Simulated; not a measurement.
# Angle-resolved view of trilayer T-NiO2

Aim: the bands that angle-resolved photoemission would see on trilayer T-NiO2, and the vacuum level.

Method: DFT, PBEsol+U, plane-wave PAW, default files, scalar-relativistic, in the first sound run; inputs show where later runs differ.

## (1) The structure

Symmetry: P-3m1, No. 164, trigonal system. Conventional cell: a = 2.799 Å, b = 2.799 Å, c = 4.618 Å, α = 90.00°, β = 90.00°, γ = 120.00°. Nearest to Ni lie 6 O at 1.88 Å. O has 3 Ni at 1.88 Å nearest. Farther neighbours and most contacts between anions are not listed.

As a file:

```cif
data_structure
_symmetry_space_group_name_H-M 'P 1'
_symmetry_Int_Tables_number 1
_cell_length_a 2.7988
_cell_length_b 2.7988
_cell_length_c 4.6183
_cell_angle_alpha 90.000
_cell_angle_beta 90.000
_cell_angle_gamma 120.000
_cell_volume 31.33
loop_
_atom_site_label
_atom_site_type_symbol
_atom_site_fract_x
_atom_site_fract_y
_atom_site_fract_z
_atom_site_occupancy
Ni1 Ni 0.00000 0.00000 0.50000 1
O2 O 0.33333 0.66667 0.29396 1
O3 O 0.66667 0.33333 0.70604 1
```

## (2) The crystal that the slab is cut from

The crystal itself, as given and without relaxation, is the reference for what the surface changes.

Input file input.yaml:

```yaml
crystal:
  lattice:
    - [2.798781865, 0.0, 0.0]
    - [-1.3993909325, 2.4238161948, 0.0]
    - [0.0, 0.0, 4.618273]
  atoms:
    - { symbol: Ni, position: [0.0, 0.0, 0.5], spin: 1.0 }
    - { symbol: O, position: [0.3333333333, 0.6666666667, 0.293961] }
    - { symbol: O, position: [0.6666666667, 0.3333333333, 0.706039] }
magnetization:
  spin_polarized: true
kpoints:
  mp_grid: { grid: [12, 12, 6] }
scf:
  occupations: { method: fermi_dirac, width: 0.02 }
  n_extra_bands: 4
hamiltonian:
  xc: pbesol
  pseudopotentials: { kind: paw }
  hubbard:
    projectors: ortho-atomic
    sites: [{ species: Ni, l: d, u_eff: 6.2 }]
output:
  forces: true
  stress: true
```

Run with:

```
$ dft run input.yaml --threads 4 --pin off --max-ram 14336MiB --backend cpu --events-out ev --progress --plain --runs-dir out
```

Numbers of over 12 decimals in the logs are rounded to 6 here.

Output:

```text
Warning: the band count 19 (scf.n_extra_bands) hosts the net moment |M| = 1.0000 μB (N_el = 30) but caps the reachable moment at 2·n_bands − N_el = 8.0000 μB, below the 20 bands that the automatic rule leaves for it — a moment growing past the seed, or the majority channel's smearing tail, pins there with fewer empty majority states than that count leaves; raise or omit scf.n_extra_bands unless the cap is intended
scf.n_extra_bands = 4 over 15 filled bands (N_el = 30.0): the run solves 19 bands
Engine: dft, aarch64-unknown-linux-gnu
Pseudopotentials: kind: paw
Pseudopotential: Ni, paw, valence charge 18, recommended cutoff 420 eV (normal), Ni.paw
Pseudopotential: O, paw, valence charge 6, recommended cutoff 420 eV (normal), O.paw
Functional definition: PBEsol
  exchange = pbesol_x
  correlation = pbesol_c
Crystal: 3 atoms, lattice volume = 31.329 Å³
Basis set: ecut = 420 eV, 603 PW (Γ), exchange–correlation on 40×40×64 points (8 copies of the dense FFT grid, shifted against one another)
Bands: 19, of which v1, the nominal top of the filled ones, is band 15 counted from 1 (14 counted from 0)
Symmetry: 12 space group operations
Space group: P-3m1 (ITA 164), of the structure as read, at distance tolerance 3.2e-5 Å
Magnetic group: BNS 164.85 (UNI 1315), of the structure as read, at distance tolerance 3.2e-5 Å
k-points: 100 of 864
Non-local potential: Ni, projectors of the file, l = 0: 3, l = 1: 2, l = 2: 3, l = 3: 1
Non-local potential: O, projectors of the file, l = 0: 2, l = 1: 2, l = 2: 1
PAW form: soft (Blöchl's): semilocal exchange-correlation on the pseudo side does not see the compensation charge
PAW frozen core: Ni, regenerated for the run's functional, and the local potential with it (the file was generated under x = pbe(κ = 0.804, μ = 0.219515), c = pbe(β = 0.066725))
PAW frozen core: O, regenerated for the run's functional, and the local potential with it (the file was generated under x = pbe(κ = 0.804, μ = 0.219515), c = pbe(β = 0.066725))
PAW one-centre angular grid: Ni, 590 points (default); XC on 64 Gauss nodes
PAW one-centre angular grid: O, 110 points (default); XC on 64 Gauss nodes
Initial density: superposition of atomic densities (chi_scale 0.1, normalization cell, long waves kept (reshape's long-wave potential 0.19 eV rms))
Starting moments: Σ|m| = 1 μB on 1 of 3 sites
Initial wavefunctions: pseudopotential atomic-orbital guess
Functional: x = pbesol(κ = 0.804, μ = 0.123457), c = pbesol(β = 0.046)
SCF iter   1: F=—  HF=-6925.800152 eV  |F-HF|=—  |Δ(HF+E_count)|=         —  Δρ=2.67e-1 (↑1.44e-1 ↓2.67e-1)  dr2=4.43e1  dr2_m=1.36e0  M=0.114 μB ∫|m|=0.188 μB  β_m=0.30  ethr=3.10e-3  ⟨swp⟩=5.6  Hψ=16607  notcnv=0
preconditioner: auto → none  [metal: Δε(μ)=0.026 eV  Ē_g=14.233 eV  σ=0.020 eV  W_gap=0.31  n_scr=8 (ndim 8)  ℏωp=31.1 eV  f_vac=0.147  D(μ)=1.38/eV (n_scr^D=10)  sad-step TF]
SCF iter   2: F=—  HF=-6920.343501 eV  |F-HF|=—  |Δ(HF+E_count)|=    5.46e0  Δρ=8.93e-2 (↑8.93e-2 ↓5.75e-2)  dr2=1.61e0  dr2_m=4.54e-1  M=0.000 μB ∫|m|=0.499 μB  β_m=0.30  ethr=3.10e-3  ⟨swp⟩=3.8  Hψ=10961  notcnv=0
SCF iter   3: F=—  HF=-6920.142631 eV  |F-HF|=—  |Δ(HF+E_count)|=   2.01e-1  Δρ=5.04e-2 (↑5.04e-2 ↓3.93e-2)  dr2=3.95e-1  dr2_m=2.40e-1  M=0.000 μB ∫|m|=0.479 μB  β_m=0.30  ethr=3.10e-3  ⟨swp⟩=3.0  Hψ=8441  notcnv=0
SCF iter   4: F=—  HF=-6920.289297 eV  |F-HF|=—  |Δ(HF+E_count)|=   1.47e-1  Δρ=2.52e-2 (↑2.52e-2 ↓2.25e-2)  dr2=3.59e-2  dr2_m=1.24e-1  M=0.000 μB ∫|m|=0.468 μB  β_m=0.30  ethr=1.32e-3  ⟨swp⟩=3.0  Hψ=8922  notcnv=0
SCF iter   5: F=—  HF=-6920.476806 eV  |F-HF|=—  |Δ(HF+E_count)|=   1.88e-1  Δρ=2.73e-2 (↑2.73e-2 ↓1.09e-2)  dr2=1.58e-1  dr2_m=6.80e-2  M=0.000 μB ∫|m|=0.455 μB  β_m=0.30  ethr=1.20e-4  ⟨swp⟩=2.2  Hψ=6861  notcnv=0
SCF iter   6: F=—  HF=-6920.558899 eV  |F-HF|=—  |Δ(HF+E_count)|=   8.21e-2  Δρ=1.48e-2 (↑8.90e-3 ↓1.48e-2)  dr2=1.79e-2  dr2_m=3.64e-2  M=0.000 μB ∫|m|=0.445 μB  β_m=0.30  ethr=1.20e-4  ⟨swp⟩=3.5  Hψ=7917  notcnv=0
Mixer restart at iter 6: flushing history
spin-set hold released at iteration 6 (site moments contracting): the magnetisation degrees of freedom join the quasi-Newton model from the next iteration; the mixer history was flushed
SCF iter   7: F=—  HF=-6920.604983 eV  |F-HF|=—  |Δ(HF+E_count)|=   4.61e-2  Δρ=1.91e-2 (↑1.91e-2 ↓7.05e-3)  dr2=1.22e-1  dr2_m=2.17e-2  M=-0.000 μB ∫|m|=0.433 μB  β_m=0.39  ethr=5.98e-5  ⟨swp⟩=3.1  Hψ=8070  notcnv=0
SCF iter   8: F=—  HF=-6920.670596 eV  |F-HF|=—  |Δ(HF+E_count)|=   6.56e-2  Δρ=2.61e-2 (↑1.63e-2 ↓2.61e-2)  dr2=4.14e-1  dr2_m=9.83e-3  M=0.000 μB ∫|m|=0.420 μB  β_m=0.17  ethr=5.98e-5  ⟨swp⟩=3.2  Hψ=8691  notcnv=0
SCF iter   9: F=—  HF=-6920.636508 eV  |F-HF|=—  |Δ(HF+E_count)|=   3.41e-2  Δρ=3.65e-3 (↑3.33e-3 ↓3.65e-3)  dr2=1.50e-4  dr2_m=3.28e-3  M=0.000 μB ∫|m|=0.406 μB  β_m=0.51  ethr=5.98e-5  ⟨swp⟩=3.1  Hψ=9017  notcnv=0
[...]
SCF iter  14: F=—  HF=-6920.644770 eV  |F-HF|=—  |Δ(HF+E_count)|=   8.73e-4  Δρ=2.61e-4 (↑2.59e-4 ↓2.61e-4)  dr2=1.07e-5  dr2_m=1.54e-5  M=0.000 μB ∫|m|=0.032 μB  β_m=0.74  ethr=8.67e-8  ⟨swp⟩=3.1  Hψ=9630  notcnv=0
SCF iter  15: F=—  HF=-6920.644816 eV  |F-HF|=—  |Δ(HF+E_count)|=   4.63e-5  Δρ=1.83e-4 (↑1.55e-4 ↓1.83e-4)  dr2=1.09e-5  dr2_m=4.75e-6  M=0.000 μB ∫|m|=0.012 μB  β_m=0.85  ethr=3.57e-8  ⟨swp⟩=2.2  Hψ=7823  notcnv=0
SCF iter  16: F=—  HF=-6920.644828 eV  |F-HF|=—  |Δ(HF+E_count)|=   1.24e-5  Δρ=6.66e-5 (↑6.66e-5 ↓4.37e-5)  dr2=3.55e-7  dr2_m=7.10e-7  M=0.000 μB ∫|m|=0.005 μB  β_m=0.92  ethr=3.57e-8  ⟨swp⟩=2.2  Hψ=6782  notcnv=0
SCF iter  17: F=—  HF=-6920.644831 eV  |F-HF|=—  |Δ(HF+E_count)|=   2.08e-6  Δρ=1.92e-5 (↑1.73e-5 ↓1.92e-5)  dr2=1.34e-7  dr2_m=6.27e-8  M=0.000 μB ∫|m|=0.001 μB  β_m=0.94  ethr=1.18e-9  ⟨swp⟩=2.3  Hψ=7030  notcnv=0
SCF iter  18: F=—  HF=-6920.644831 eV  |F-HF|=—  |Δ(HF+E_count)|=   1.86e-7  Δρ=2.27e-5 (↑2.12e-5 ↓2.27e-5)  dr2=5.00e-7  dr2_m=1.47e-9  M=0.000 μB ∫|m|=0.000 μB  β_m=0.82  ethr=3.33e-10  ⟨swp⟩=4.6  Hψ=13774  notcnv=0
iter 19 did not close the SCF: its close was put off for a magnetic moment that had not settled (scf_convergence_deferred on its scf_iter line)
SCF iter  19: F=-6920.644831 eV  HF=-6920.644831 eV  |F-HF|=4.05e-8  |Δ(HF+E_count)|=   4.44e-8  Δρ=9.14e-6 (↑9.14e-6 ↓7.23e-6)  dr2=4.70e-8  dr2_m=5.72e-10  M=0.000 μB ∫|m|=0.000 μB  β_m=0.67  ethr=3.33e-10  ⟨swp⟩=2.9  Hψ=13623  notcnv=0
iter 20 did not close the SCF: its close was put off for a magnetic moment that had not settled (scf_convergence_deferred on its scf_iter line)
SCF iter  20: F=-6920.644831 eV  HF=-6920.644831 eV  |F-HF|=1.23e-8  |Δ(HF+E_count)|=   4.35e-9  Δρ=4.97e-6 (↑4.97e-6 ↓4.02e-6)  dr2=1.44e-8  dr2_m=1.51e-10  M=0.000 μB ∫|m|=0.000 μB  β_m=0.84  ethr=1.57e-10  ⟨swp⟩=2.0  Hψ=11044  notcnv=0
SCF iter  21: F=-6920.644831 eV  HF=-6920.644831 eV  |F-HF|=1.50e-9  |Δ(HF+E_count)|=   1.55e-9  Δρ=1.61e-6 (↑1.61e-6 ↓1.34e-6)  dr2=1.68e-9  dr2_m=1.17e-11  M=0.000 μB ∫|m|=0.000 μB  ethr=4.79e-11  ⟨swp⟩=1.9  Hψ=10305  notcnv=0
SCF 1 converged in 21 iterations: F = -6920.644831 eV  dr2 = 1.68e-9
  greatest PAW one-centre occupation: 1.000 electrons in one spin orbital (limit 2), on the Ni atom at site 0 (counted from 0), in its partial waves of l = 1
WARN: the starting moments were not kept: the SCF closed with an absolute magnetisation of 2.8e-5 μB, where they sum to 1 μB in size (1 site). That is at most 0.1 of that sum. Measured as dr2_m measures the in/out step, that magnetisation stands 7.2e-10 eV from none, at or under the dr2_threshold of 1.0e-7 eV: it is no larger than a step whose dr2_m would equal this threshold. The system may hold no moment; this SCF  [...]
SCF converged after 21 iterations
Magnetization: 0.0000 μB (15.0000 up, 15.0000 down)
Absolute magnetization: 0.0000 μB (∫|ρ↑−ρ↓|, with the PAW one-centre terms)
Spin contamination: 0.0000 ħ² per cell (⟨S²⟩ above its minimum at these occupations)
Per-site moments (μB) at R_I (Å): [(1.3478048308911879e-5, 0.773533), (-6.118226850055107e-6, 0.773533), (-6.118226850034241e-6, 0.773533)]
Free energy (F): -6920.644831 eV
Harris-Foulkes:  -6920.644831 eV  (|F-HF|=1.50e-9)
Internal energy: -6920.644831 eV  (E = F + TS)
E sigma→0 (E₀):  -6920.644831 eV
Fermi energy:    7.314855 eV
--- Per-component energies (eV) ---
  E_band       = -518.107839
  E_kinetic    = 622.986854
  E_local      = -6064.880869  (includes V_loc(G=0)·N_el)
  E_nonlocal   = 726.145252
  E_hartree    = 2544.045527
  E_xc         = -228.339033
  E_vxc        = -293.833216  (∫ρ·V_xc dr)
  E_hubbard    = 3.112261  (on-site DFT+U / exact-exchange correction)
  E_vhub       = -19.607997  (the Hubbard potential's part of the band-sum identity)
  E_paw        = -1889.652803  (= ΣΔE_a)
  E_vpaw       = -577.016393  (= ΣTr[D̂ρ^β])
  E_aug_tail   = 0.004690  (compensation charges beyond the density's cutoff)
  E_ewald      = -2634.334574
  E_core_change = 0.267865  (= ΣΔE_core)
  E_smearing   = -0.000000  (= −TS)
  E_closure    = 0.000000  (closes the sum)
  Σ components = -6920.644831   (vs F -6920.644831, Δ=0.00e0)
--- Forces (eV/Å), atoms counted from 1 ---
  atom   1  Ni     0.00000000     0.00000000     0.00000000
  atom   2  O      0.00000000     0.00000000     0.31849036
  atom   3  O      0.00000000     0.00000000    -0.31849036
  max |Σ_I F_I| component: 1.85e-17 eV/Å
--- Stress (GPa, compression-positive) ---
       -4.959221       0.000000       0.000000
       -0.000000      -4.959221       0.000000
        0.000000       0.000000      -2.561779
  P = ⅓ Tr σ = -4.1601 GPa (-41.601 kbar)
Occupation matrices written to <dir>
```

It took 6.3 s on 4 threads of Arm Neoverse V1, shared host; peak memory 0.44 GiB; 19 s of CPU time.

This step gave:

| Quantity | Value |
| --- | --- |
| free energy | -6920.6448 eV |
| Fermi energy | 7.315 eV |
| gap by band count | 1.393 eV |
| symmetry operations | 12 |
| pressure | -4.160 GPa |

At this lattice the functional leaves a pressure of -4.2 GPa, which narrows the bands against the functional's own equilibrium. The starting moments died away, so the state found is non-magnetic.

(Part 1 of 5 ends here.)

[Logs are printed without paths, hosts, clocks, repeated set-up lines and the standing remarks that a program may print on its own settings, such as how far it seeks lower states.]

[Hosts, paths, dates, database ids (printed as entryN), source tags and the programs' standing remarks are cut or masked in the printed files.]

[Maps of the electrostatic potential energy from the program leave out the sawtooth potential of an applied field or a dipole correction, so their vacuum need not be flat; work functions include it.]
